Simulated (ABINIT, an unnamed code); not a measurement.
Two runs on CsCdCl3 (Pm-3m).

The database entry behind the starting cell is an old determination (1928), so it need not match the best structure at ambient conditions.

The structure is cubic, space group Pm-3m (No. 221). The conventional cell has a = 5.200 Å, b = 5.200 Å, c = 5.200 Å, α = 90.00°, β = 90.00°, γ = 90.00°. Cs has 12 Cl at 3.68 Å nearest. Nearest to Cd lie 6 Cl at 2.60 Å. Nearest to Cl lie 2 Cd at 2.60 Å and 4 Cs at 3.68 Å. Farther neighbours and most contacts between anions are not listed.

```xyz
5
Lattice="5.2000 0.0000 0.0000 0.0000 5.2000 0.0000 0.0000 0.0000 5.2000" Properties=species:S:1:pos:R:3 pbc="T T T"
Cs    0.0000    0.0000    0.0000
Cd    2.6000    2.6000    2.6000
Cl    0.0000    2.6000    2.6000
Cl    2.6000    0.0000    2.6000
Cl    2.6000    2.6000    0.0000
```

The cell and positions come from the Crystallography Open Database and are kept as given unless a step says otherwise. Spin-orbit coupling is left out unless a run names it.

The first (ABINIT, G0W0 on LDA, norm-conserving files, 2×2×2 mesh, 196 bands, screening to 141.5 eV, Godby-Needs plasmon pole) moved the gap on the mesh from 1.51 eV to 3.70 eV.

**Question.** What gap does the second give (ABINIT, G0W0 on LDA, norm-conserving files, 2×2×2 mesh, 196 bands, screening to 141.5 eV, von der Linden-Horsch plasmon pole)?

3.65 eV, that is −0.05 eV from the first. These two treatments agree here; that need not hold for other pole counts or grids.

In the G0W0 run levels were corrected at 2 k points alone, so a gap called «on the mesh» is the least over those, and an edge elsewhere would be missed.

The 2×2×2 mesh is coarse for this cell, which bears on the long-range parts of exchange and screening.

Measured cost of this study's runs, whether or not they are used above (ABINIT, LDA, CsCdCl3, 5 atoms, cutoff 47 Ha), all on 4 MPI ranks of Intel Xeon Platinum 8375C at 2.90GHz (Ice Lake), shared host:

| run | k-mesh | bands | screening cutoff | frequencies | runs | wall time |
| --- | --- | --- | --- | --- | --- | --- |
| SCF | 4×4×4 | – | – | – | 1 | 99 s |
| states at fixed density | 2×2×2 | 488 | – | – | 1 | 14 min |
| screening | 2×2×2 | 196 | 5.2 Ha | plasmon pole | 1 | 100 s |
| G0W0 self-energy | 2×2×2 | 196 | 5.2 Ha | plasmon pole | 2 | 19 to 30 s each |

Each time is that of one step. Some steps read the files of earlier runs, which need not all be listed here.

[Paths, hosts, dates, memory and timing lines, banners, echoed tables and standing remarks are left out of the program output.]

[Logs are printed without paths, hosts, clocks, repeated set-up lines and the standing remarks that a program may print on its own settings, such as how far it seeks lower states.]

[Runs of the session that timed out or met a known fault of the program may be left out.]

[Hosts, paths, dates, database ids (printed as entryN), source tags and the programs' standing remarks are cut or masked in the printed files.]

[G0W0 gaps are taken among the corrected bands and points alone; a level outside them can change the order at an edge.]

[Where the unnamed code stands beside ABINIT at settings called matched, ABINIT's density can come from a denser mesh and the files from another edition; pairs whose starting gaps differed by over 0.03 eV were left out, so agreement reads better than it is.]
